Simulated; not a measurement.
# Glassy Na2MgSi3O8 (182 atoms) under strain

How stiff is glassy Na2MgSi3O8 (182 atoms)?

Main program and level: unnamed code; Kohn-Sham DFT, PBE, PAW (set soft_2), plane waves.

**1. The starting structure**

The cell holds 182 atoms: 13 Mg, 26 Na, 104 O and 39 Si. Cell: a = 13.325 Å, b = 13.325 Å, c = 13.325 Å, α = 90.0°, β = 90.0°, γ = 90.0°. 182 atoms (13 Mg, 26 Na, 104 O, 39 Si) placed at random at 2.58 g/cm³, melted at 4500 K for 20 ps at fixed volume with the Morse and Coulomb pair potential with partial charges (Pedone, Malavasi, Menziani, Cormack and Segre, J. Phys. Chem. B 110, 11780 (2006)). Quenched from 4500 K to 300 K at 20 K/ps and fixed volume, held 5 ps.

What the set-up can't give: The quench rate of 20 K/ps far exceeds what a furnace or splat quench reaches, so expect more defects and frozen-in strain than in a real sample. The network of bonds at the start is that of the classical potential that made the cell, and needn't be the one that DFT or experiment would give. The Brillouin zone is sampled at Γ only.

**2. Single point at the start**

A single point comes first, to see the forces before anything moves.

File input.yaml:

```yaml
crystal:
  lattice:
    - [13.3247, 0.0, 0.0]
    - [0.0, 13.3247, 0.0]
    - [0.0, 0.0, 13.3247]
  atoms:
    - { symbol: Mg, position: [0.54654, 0.84555, 0.08918] }
    - { symbol: Mg, position: [0.43884, 0.88083, 0.51523] }
    - { symbol: Mg, position: [0.45212, 0.38206, 0.85709] }
    - { symbol: Mg, position: [0.52868, 0.30648, 0.03246] }
    - { symbol: Mg, position: [0.96913, 0.04199, 0.2021] }
    - { symbol: Mg, position: [0.1879, 0.56167, 0.08766] }
    - { symbol: Mg, position: [0.49889, 0.5023, 0.13055] }
    - { symbol: Mg, position: [0.42983, 0.79558, 0.27312] }
    - { symbol: Mg, position: [0.08641, 0.18972, 0.85143] }
    - { symbol: Mg, position: [0.04804, 0.0935, 0.47599] }
    - { symbol: Mg, position: [0.14252, 0.2884, 0.35104] }
    - { symbol: Mg, position: [0.83318, 0.11238, 0.43792] }
    - { symbol: Mg, position: [0.58925, 0.56439, 0.96152] }
    - { symbol: Na, position: [0.92091, 0.79133, 0.2037] }
    - { symbol: Na, position: [0.35766, 0.24713, 0.16572] }
    - { symbol: Na, position: [0.18718, 0.4694, 0.60749] }
    - { symbol: Na, position: [0.23171, 0.12598, 0.60674] }
    - { symbol: Na, position: [0.88586, 0.69752, 0.87352] }
    - { symbol: Na, position: [0.69232, 0.91998, 0.2707] }
    - { symbol: Na, position: [0.96338, 0.92714, 0.40303] }
    - { symbol: Na, position: [0.76214, 0.69413, 0.0318] }
    - { symbol: Na, position: [0.93204, 0.26512, 0.29743] }
    - { symbol: Na, position: [0.17636, 0.65133, 0.2844] }
    - { symbol: Na, position: [0.92749, 0.46965, 0.69543] }
    - { symbol: Na, position: [0.44569, 0.30604, 0.38075] }
    - { symbol: Na, position: [0.70082, 0.8545, 0.57789] }
    - { symbol: Na, position: [0.56572, 0.47338, 0.3869] }
    - { symbol: Na, position: [0.48041, 0.16632, 0.87957] }
    - { symbol: Na, position: [0.29218, 0.33793, 0.49774] }
    - { symbol: Na, position: [0.97835, 0.98897, 0.95709] }
    - { symbol: Na, position: [0.78818, 0.1932, 0.6341] }
    - { symbol: Na, position: [0.1819, 0.41257, 0.80243] }
    [... 144 atom lines left out ...]
    - { symbol: Si, position: [0.5153, 0.96144, 0.73529] }
    - { symbol: Si, position: [0.9111, 0.96102, 0.66263] }
    - { symbol: Si, position: [0.73007, 0.02483, 0.81953] }
    - { symbol: Si, position: [0.04424, 0.27035, 0.64584] }
    - { symbol: Si, position: [0.72374, 0.25344, 0.87377] }
    - { symbol: Si, position: [0.2888, 0.85226, 0.11347] }
kpoints:
  mp_grid: { grid: [1, 1, 1] }
hamiltonian:
  xc: pbe
scf:
  occupations: { method: fermi_dirac, width: 0.025 }
output:
  forces: true
```

Started as:

```sh
$ dft run input.yaml --threads 4 --pin off --max-ram 15872MiB --backend cpu --events-out ev --progress --plain --runs-dir out
```

Numbers of over 12 decimals in the logs are rounded to 6 here.

The log of the run:

```text
[...]
Pseudopotentials: kind: paw
Pseudopotential: Mg, paw, valence charge 10, recommended cutoff 420 eV (normal), Mg.paw
Pseudopotential: Na, paw, valence charge 9, recommended cutoff 420 eV (normal), Na.paw
Pseudopotential: O, paw, valence charge 6, recommended cutoff 420 eV (normal), O.paw
Pseudopotential: Si, paw, valence charge 4, recommended cutoff 420 eV (normal), Si.paw
[... 5 lines on functional and potentials left out ...]
Crystal: 182 atoms, lattice volume = 2365.769 Å³
Basis set: ecut = 420 eV, 46297 PW (Γ), exchange–correlation on 180×180×180 points (8 copies of the dense FFT grid, shifted against one another)
Bands: 754, of which v1, the nominal top of the filled ones, is band 572 counted from 1 (571 counted from 0)
Symmetry: 1 space group operations
Space group: P1 (ITA 1), of the structure as read, at distance tolerance 1.3e-4 Å
k-points: 1
[... 9 lines on functional and potentials left out ...]
Initial density: superposition of atomic densities (neutral atoms: chi_scale 0, normalization atom), corrected by the library's trained network
Initial wavefunctions: pseudopotential atomic-orbital guess
[...]
SCF iter   1: F=—  HF=-147646.882386 eV  |F-HF|=—  |Δ(HF+E_count)|=         —  Δρ=2.27e-3  dr2=2.72e-1  ethr=1.77e-3  ⟨swp⟩=6.0  Hψ=3129  notcnv=0  defer=62
preconditioner: auto → Resta (q_TF=auto, 2.417 Å⁻¹)  ε∞=2.8  [insulator: Δε(μ)=2.251 eV  Ē_g=17.863 eV  σ=0.025 eV  W_gap=1.00  n_scr=586 (ndim 8)  ℏωp=24.0 eV  f_vac=0.133  D(μ)=0.00/eV (n_scr^D=0)  ε∞_Penn≈2.8]
SCF iter   2: F=—  HF=-147646.823622 eV  |F-HF|=—  |Δ(HF+E_count)|=   5.88e-2  Δρ=1.30e-3  dr2=6.93e-2  ethr=2.38e-5  ⟨swp⟩=2.0  Hψ=1366  notcnv=0  defer=178
SCF iter   3: F=—  HF=-147646.816246 eV  |F-HF|=—  |Δ(HF+E_count)|=   7.38e-3  Δρ=6.49e-4  dr2=1.86e-2  ethr=6.06e-6  ⟨swp⟩=2.0  Hψ=925  notcnv=0  defer=87
automatic band count: iteration 3 solves 663 bands in place of 754: the levels show a gap, and the empty bands left out lie too high to hold charge; the band table lists the bands solved (type scf.n_extra_bands for more)
SCF iter   4: F=—  HF=-147646.813618 eV  |F-HF|=—  |Δ(HF+E_count)|=   2.63e-3  Δρ=2.31e-4  dr2=1.62e-3  ethr=1.63e-6  ⟨swp⟩=2.0  Hψ=1045  notcnv=0  defer=87
SCF iter   5: F=—  HF=-147646.813950 eV  |F-HF|=—  |Δ(HF+E_count)|=   3.32e-4  Δρ=1.70e-4  dr2=5.75e-4  ethr=1.42e-7  ⟨swp⟩=2.0  Hψ=1290  notcnv=0  defer=87
[...]
SCF iter   9: F=—  HF=-147646.814246 eV  |F-HF|=—  |Δ(HF+E_count)|=   8.80e-7  Δρ=3.85e-6  dr2=3.88e-7  ethr=3.08e-10  ⟨swp⟩=3.0  Hψ=1068  notcnv=0  defer=87
SCF iter  10: F=-147646.814247 eV  HF=-147646.814247 eV  |F-HF|=1.96e-8  |Δ(HF+E_count)|=   2.92e-7  Δρ=1.92e-6  dr2=8.92e-8  ethr=8.74e-12  ⟨swp⟩=4.0  Hψ=2297  notcnv=0
SCF 1 converged in 10 iterations: F = -147646.814247 eV  dr2 = 8.92e-8
[...]
SCF converged after 10 iterations
Free energy (F): -147646.814247 eV
Harris-Foulkes:  -147646.814247 eV  (|F-HF|=1.96e-8)
Internal energy: -147646.814247 eV  (E = F + TS)
E sigma→0 (E₀):  -147646.814247 eV
Fermi energy:    6.195955 eV
--- Per-component energies (eV) ---
[...]
Σ components = -147646.814247   (vs F -147646.814247, Δ=0.00e0)
--- Forces (eV/Å), atoms counted from 1 ---
  atom   1  Mg     0.79452733    -0.24028136     0.75417213
  atom   2  Mg    -1.00373768     0.33644087    -0.30606465
  atom   3  Mg    -0.20041874     0.53820235    -0.84817333
  atom   4  Mg     0.96572190    -0.60815752     1.94951845
[...]
atom 182  Si    -2.05633529     2.35905537    -0.22393640
  max |Σ_I F_I| component: 2.22e-4 eV/Å
```

It took 55 s on 4 threads of Arm Neoverse V2, shared host; peak memory 4.1 GiB; 3.6 min of CPU time.

Reading the cycles: dr2 is the Hartree energy of the density residual (eV), the measure of convergence; HF is the Harris–Foulkes estimate of the energy, which meets the free energy F at convergence.

The r.m.s. force at the start is 1.3 eV/Å.

**3. Cell and atoms relaxed**

Cell and atoms are freed together, to release stress as well as forces.

File input.yaml:

```yaml
crystal:
  lattice:
    - [13.3247, 0.0, 0.0]
    - [0.0, 13.3247, 0.0]
    - [0.0, 0.0, 13.3247]
  atoms:
    [... the 182 atom lines of step 2 ...]
kpoints:
  mp_grid: { grid: [1, 1, 1] }
hamiltonian:
  xc: pbe
scf:
  occupations: { method: fermi_dirac, width: 0.025 }
output:
  forces: true
relax:
  f_tol: 0.05
  max_steps: 150
  cell: {}
```

The log of the run:

```text
[...]
Crystal: 182 atoms, lattice volume = 2365.769 Å³
Basis set: ecut = 420 eV, 46297 PW (Γ), exchange–correlation on 180×180×180 points (8 copies of the dense FFT grid, shifted against one another)
Bands: 754, of which v1, the nominal top of the filled ones, is band 572 counted from 1 (571 counted from 0)
Symmetry: 1 space group operations
[...]
k-points: 1
[...]
SCF iter   1: F=—  HF=-147646.882386 eV  |F-HF|=—  |Δ(HF+E_count)|=         —  Δρ=2.27e-3  dr2=2.72e-1  ethr=1.77e-3  ⟨swp⟩=6.0  Hψ=3129  notcnv=0  defer=62
[...]
SCF iter   9: F=—  HF=-147646.814246 eV  |F-HF|=—  |Δ(HF+E_count)|=   9.08e-7  Δρ=3.87e-6  dr2=3.91e-7  ethr=3.04e-10  ⟨swp⟩=2.0  Hψ=1067  notcnv=0  defer=178
SCF iter  10: F=-147646.814247 eV  HF=-147646.814247 eV  |F-HF|=1.98e-8  |Δ(HF+E_count)|=   2.90e-7  Δρ=1.92e-6  dr2=8.90e-8  ethr=8.74e-12  ⟨swp⟩=4.0  Hψ=2378  notcnv=0
SCF 1 converged in 10 iterations: F = -147646.814247 eV  dr2 = 8.90e-8
[...]
relax step   1: F+E_penalty+E_count = -147646.81424663 eV  Δ(F+E_penalty+E_count) = +0.000e0 eV  max|allowed force component| = 6.530e0 eV/Å  Δτ_max = 0.0000 Å  P = +4.941 GPa  Ω = 2365.769 Å³  (10 SCF iters, dr2 threshold 1.00e-7 eV, accepted)
[... from here on, the SCF cycles and remarks between the steps are left out ...]
relax step   2: F+E_penalty+E_count = -147656.09189500 eV  Δ(F+E_penalty+E_count) = -9.278e0 eV  max|allowed force component| = 3.632e0 eV/Å  Δτ_max = 0.1956 Å  P = +2.755 GPa  Ω = 2359.350 Å³  energy of the carried Pulay correction = +2.010e-2 eV  (8 SCF iters, dr2 threshold 1.82e-5 eV, accepted)
relax step   3: F+E_penalty+E_count = -147661.70260620 eV  Δ(F+E_penalty+E_count) = -5.611e0 eV  max|allowed force component| = 8.537e-1 eV/Å  Δτ_max = 0.1968 Å  P = +0.143 GPa  Ω = 2363.668 Å³  energy of the carried Pulay correction = +6.572e-3 eV  (8 SCF iters, dr2 threshold 1.82e-5 eV, accepted)
relax step   4: F+E_penalty+E_count = -147662.82610432 eV  Δ(F+E_penalty+E_count) = -1.123e0 eV  max|allowed force component| = 6.203e-1 eV/Å  Δτ_max = 0.1821 Å  P = -0.332 GPa  Ω = 2368.345 Å³  energy of the carried Pulay correction = -8.050e-3 eV  (7 SCF iters, dr2 threshold 1.82e-5 eV, accepted)
relax step   5: F+E_penalty+E_count = -147663.44122476 eV  Δ(F+E_penalty+E_count) = -6.151e-1 eV  max|allowed force component| = 4.216e-1 eV/Å  Δτ_max = 0.1949 Å  P = -0.300 GPa  Ω = 2367.401 Å³  energy of the carried Pulay correction = -5.101e-3 eV  (7 SCF iters, dr2 threshold 1.82e-5 eV, accepted)
relax step   6: F+E_penalty+E_count = -147663.84112538 eV  Δ(F+E_penalty+E_count) = -3.999e-1 eV  max|allowed force component| = 3.430e-1 eV/Å  Δτ_max = 0.2000 Å  P = -0.226 GPa  Ω = 2371.224 Å³  energy of the carried Pulay correction = -1.704e-2 eV  (7 SCF iters, dr2 threshold 1.11e-5 eV, accepted)
relax step   7: F+E_penalty+E_count = -147664.20357803 eV  Δ(F+E_penalty+E_count) = -3.625e-1 eV  max|allowed force component| = 2.307e-1 eV/Å  Δτ_max = 0.1954 Å  P = -0.038 GPa  Ω = 2371.666 Å³  energy of the carried Pulay correction = -1.842e-2 eV  (7 SCF iters, dr2 threshold 7.35e-6 eV, accepted)
relax step   8: F+E_penalty+E_count = -147664.38650366 eV  Δ(F+E_penalty+E_count) = -1.829e-1 eV  max|allowed force component| = 1.918e-1 eV/Å  Δτ_max = 0.2000 Å  P = -0.029 GPa  Ω = 2374.558 Å³  energy of the carried Pulay correction = -2.743e-2 eV  (8 SCF iters, dr2 threshold 3.33e-6 eV, accepted)
relax step   9: F+E_penalty+E_count = -147664.53098451 eV  Δ(F+E_penalty+E_count) = -1.445e-1 eV  max|allowed force component| = 2.506e-1 eV/Å  Δτ_max = 0.1955 Å  P = +0.009 GPa  Ω = 2377.546 Å³  energy of the carried Pulay correction = -3.673e-2 eV  (8 SCF iters, dr2 threshold 2.30e-6 eV, accepted)
relax step  10: F+E_penalty+E_count = -147664.65060705 eV  Δ(F+E_penalty+E_count) = -1.196e-1 eV  max|allowed force component| = 1.368e-1 eV/Å  Δτ_max = 0.2000 Å  P = -0.022 GPa  Ω = 2382.900 Å³  energy of the carried Pulay correction = -5.337e-2 eV  (8 SCF iters, dr2 threshold 3.93e-6 eV, accepted)
relax step  11: F+E_penalty+E_count = -147664.68756627 eV  Δ(F+E_penalty+E_count) = -3.696e-2 eV  max|allowed force component| = 2.699e-1 eV/Å  Δτ_max = 0.1950 Å  P = -0.099 GPa  Ω = 2388.296 Å³  energy of the carried Pulay correction = -7.011e-2 eV  (8 SCF iters, dr2 threshold 1.17e-6 eV, accepted)
relax step  12: F+E_penalty+E_count = -147664.74810047 eV  Δ(F+E_penalty+E_count) = -6.053e-2 eV  max|allowed force component| = 2.204e-1 eV/Å  Δτ_max = 0.2000 Å  P = -0.046 GPa  Ω = 2390.254 Å³  energy of the carried Pulay correction = -7.617e-2 eV  (7 SCF iters, dr2 threshold 4.55e-6 eV, accepted)
relax step  13: F+E_penalty+E_count = -147664.80830332 eV  Δ(F+E_penalty+E_count) = -6.020e-2 eV  max|allowed force component| = 1.882e-1 eV/Å  Δτ_max = 0.1921 Å  P = +0.002 GPa  Ω = 2392.734 Å³  energy of the carried Pulay correction = -8.384e-2 eV  (7 SCF iters, dr2 threshold 3.04e-6 eV, accepted)
[...]
relax step  20: F+E_penalty+E_count = -147665.33948048 eV  Δ(F+E_penalty+E_count) = -3.793e-2 eV  max|allowed force component| = 1.831e-1 eV/Å  Δτ_max = 0.1940 Å  P = +0.067 GPa  Ω = 2401.409 Å³  energy of the carried Pulay correction = -1.106e-1 eV  (8 SCF iters, dr2 threshold 1.78e-6 eV, accepted)
relax step  21: F+E_penalty+E_count = -147665.26939449 eV  Δ(F+E_penalty+E_count) = +7.009e-2 eV  max|allowed force component| = 4.868e-1 eV/Å  Δτ_max = 0.1966 Å  P = -0.138 GPa  Ω = 2410.162 Å³  energy of the carried Pulay correction = -1.375e-1 eV  (8 SCF iters, dr2 threshold 2.10e-6 eV, rejected (line search))
relax step  22: F+E_penalty+E_count = -147665.35947994 eV  Δ(F+E_penalty+E_count) = -2.000e-2 eV  max|allowed force component| = 7.588e-2 eV/Å  Δτ_max = 0.0983 Å  P = +0.009 GPa  Ω = 2407.004 Å³  energy of the carried Pulay correction = -1.278e-1 eV  (12 SCF iters, accepted)
relax step  23: F+E_penalty+E_count = -147665.35805159 eV  Δ(F+E_penalty+E_count) = +1.428e-3 eV  max|allowed force component| = 9.195e-2 eV/Å  Δτ_max = 0.0955 Å  P = -0.047 GPa  Ω = 2411.176 Å³  energy of the carried Pulay correction = -1.406e-1 eV  (9 SCF iters, dr2 threshold 3.60e-7 eV, accepted)
relax step  24: F+E_penalty+E_count = -147665.35738590 eV  Δ(F+E_penalty+E_count) = +6.657e-4 eV  max|allowed force component| = 1.495e-1 eV/Å  Δτ_max = 0.1500 Å  P = -0.033 GPa  Ω = 2412.439 Å³  energy of the carried Pulay correction = -1.445e-1 eV  (9 SCF iters, dr2 threshold 5.28e-7 eV, accepted)
relax step  25: F+E_penalty+E_count = -147665.37548906 eV  Δ(F+E_penalty+E_count) = -1.810e-2 eV  max|allowed force component| = 5.811e-2 eV/Å  Δτ_max = 0.0483 Å  P = +0.019 GPa  Ω = 2411.294 Å³  energy of the carried Pulay correction = -1.410e-1 eV  (7 SCF iters, dr2 threshold 1.40e-6 eV, accepted)
relax step  26: F+E_penalty+E_count = -147665.37184814 eV  Δ(F+E_penalty+E_count) = +3.641e-3 eV  max|allowed force component| = 1.282e-1 eV/Å  Δτ_max = 0.2000 Å  P = -0.040 GPa  Ω = 2414.537 Å³  energy of the carried Pulay correction = -1.509e-1 eV  (9 SCF iters, dr2 threshold 2.11e-7 eV, accepted)
relax step  27: F+E_penalty+E_count = -147665.38167632 eV  Δ(F+E_penalty+E_count) = -9.828e-3 eV  max|allowed force component| = 6.709e-2 eV/Å  Δτ_max = 0.0351 Å  P = -0.036 GPa  Ω = 2414.710 Å³  energy of the carried Pulay correction = -1.515e-1 eV  (7 SCF iters, dr2 threshold 1.03e-6 eV, accepted)
relax step  28: F+E_penalty+E_count = -147665.38729757 eV  Δ(F+E_penalty+E_count) = -5.621e-3 eV  max|allowed force component| = 1.069e-1 eV/Å  Δτ_max = 0.1103 Å  P = -0.051 GPa  Ω = 2415.248 Å³  energy of the carried Pulay correction = -1.531e-1 eV  (9 SCF iters, dr2 threshold 2.81e-7 eV, accepted)
relax step  29: F+E_penalty+E_count = -147665.39123325 eV  Δ(F+E_penalty+E_count) = -3.936e-3 eV  max|allowed force component| = 1.098e-1 eV/Å  Δτ_max = 0.0518 Å  P = +0.057 GPa  Ω = 2413.974 Å³  energy of the carried Pulay correction = -1.492e-1 eV  (7 SCF iters, dr2 threshold 7.14e-7 eV, accepted)
relax step  30: F+E_penalty+E_count = -147665.40052825 eV  Δ(F+E_penalty+E_count) = -9.295e-3 eV  max|allowed force component| = 5.274e-2 eV/Å  Δτ_max = 0.0969 Å  P = +0.005 GPa  Ω = 2414.792 Å³  energy of the carried Pulay correction = -1.517e-1 eV  (8 SCF iters, dr2 threshold 7.54e-7 eV, accepted)
relax step  31: F+E_penalty+E_count = -147665.39875617 eV  Δ(F+E_penalty+E_count) = +1.772e-3 eV  max|allowed force component| = 2.959e-2 eV/Å  Δτ_max = 0.0337 Å  P = -0.009 GPa  Ω = 2416.295 Å³  energy of the carried Pulay correction = -1.563e-1 eV  (7 SCF iters, dr2 threshold 1.74e-7 eV, accepted)
relax step  32: F+E_penalty+E_count = -147665.61960428 eV  Δ(F+E_penalty+E_count) = -2.208e-1 eV  max|allowed force component| = 2.945e-2 eV/Å  Δτ_max = 0.0000 Å  P = +0.152 GPa  Ω = 2416.295 Å³  stress off target by 2.86e-1 GPa  SCF on the basis re-selected at this cell (its energy is not comparable with the rows above)  (8 SCF iters)
relax step  33: F+E_penalty+E_count = -147665.60611083 eV  Δ(F+E_penalty+E_count) = +1.349e-2 eV  max|allowed force component| = 3.621e-2 eV/Å  Δτ_max = 0.0394 Å  P = -0.003 GPa  Ω = 2423.616 Å³  energy of the carried Pulay correction = -2.283e-2 eV  (8 SCF iters, dr2 threshold 2.05e-7 eV, accepted)
relax step  34: F+E_penalty+E_count = -147665.62871954 eV  Δ(F+E_penalty+E_count) = -2.261e-2 eV  max|allowed force component| = 3.616e-2 eV/Å  Δτ_max = 0.0000 Å  P = +0.003 GPa  Ω = 2423.616 Å³  stress off target by 2.70e-2 GPa  SCF on the basis re-selected at this cell (its energy is not comparable with the rows above)  (7 SCF iters)
[...]
SCF converged after 7 iterations
Free energy (F): -147665.628720 eV
[...]
Internal energy: -147665.628720 eV  (E = F + TS)
E sigma→0 (E₀):  -147665.628720 eV
Fermi energy:    5.621378 eV
[...]
Σ components = -147665.628720   (vs F -147665.628720, Δ=0.00e0)
--- Forces (eV/Å), atoms counted from 1 ---
  atom   1  Mg    -0.00025319     0.00683327    -0.00043321
  atom   2  Mg     0.01485210    -0.01020848     0.00607957
  atom   3  Mg     0.01649987     0.00318946     0.00514001
  atom   4  Mg    -0.00321126    -0.00659988    -0.03615605
[...]
atom 182  Si    -0.00035044    -0.00640285    -0.01090635
  max |Σ_I F_I| component: 1.42e-4 eV/Å
--- Stress (GPa, compression-positive) ---
        0.009045       0.015141       0.011473
        0.015141      -0.008447       0.006318
        0.011472       0.006319       0.008499
  P = ⅓ Tr σ = 0.0030 GPa (0.030 kbar)
--- Relaxed structure (32 steps of the walk, 31 accepted, 2 SCFs on fresh bases) ---
  F+E_penalty+E_count = -147665.62871954 eV   max|allowed force component| = 3.616e-2 eV/Å   (the final SCF, on the basis selected at the relaxed cell)
  cell:  # Å, volume = 2423.6161 Å³
    - [13.357393, -0.164134, -0.209720]
    - [-0.164134, 13.596798, -0.105653]
    - [-0.209720, -0.105653, 13.350731]
  atoms:
    - { symbol: Mg, position: [0.547870, 0.858884, 0.099268] }
    - { symbol: Mg, position: [0.473341, 0.880621, 0.525054] }
    - { symbol: Mg, position: [0.417378, 0.375354, 0.855444] }
    - { symbol: Mg, position: [0.515677, 0.285470, 0.046689] }
[...]
- { symbol: Si, position: [0.284709, 0.850444, 0.113409] }
```

It took 35 min on 4 threads; peak memory 4.3 GiB.

The relaxation converged after 32 steps, with a largest force component of 0.036 eV/Å.

[end of part 1 of 3]

[Logs are printed without paths, hosts, clocks, repeated set-up lines and the standing remarks that a program may print on its own settings, such as how far it seeks lower states.]

[Hosts, paths, dates, database ids (printed as entryN), source tags and the programs' standing remarks are cut or masked in the printed files.]
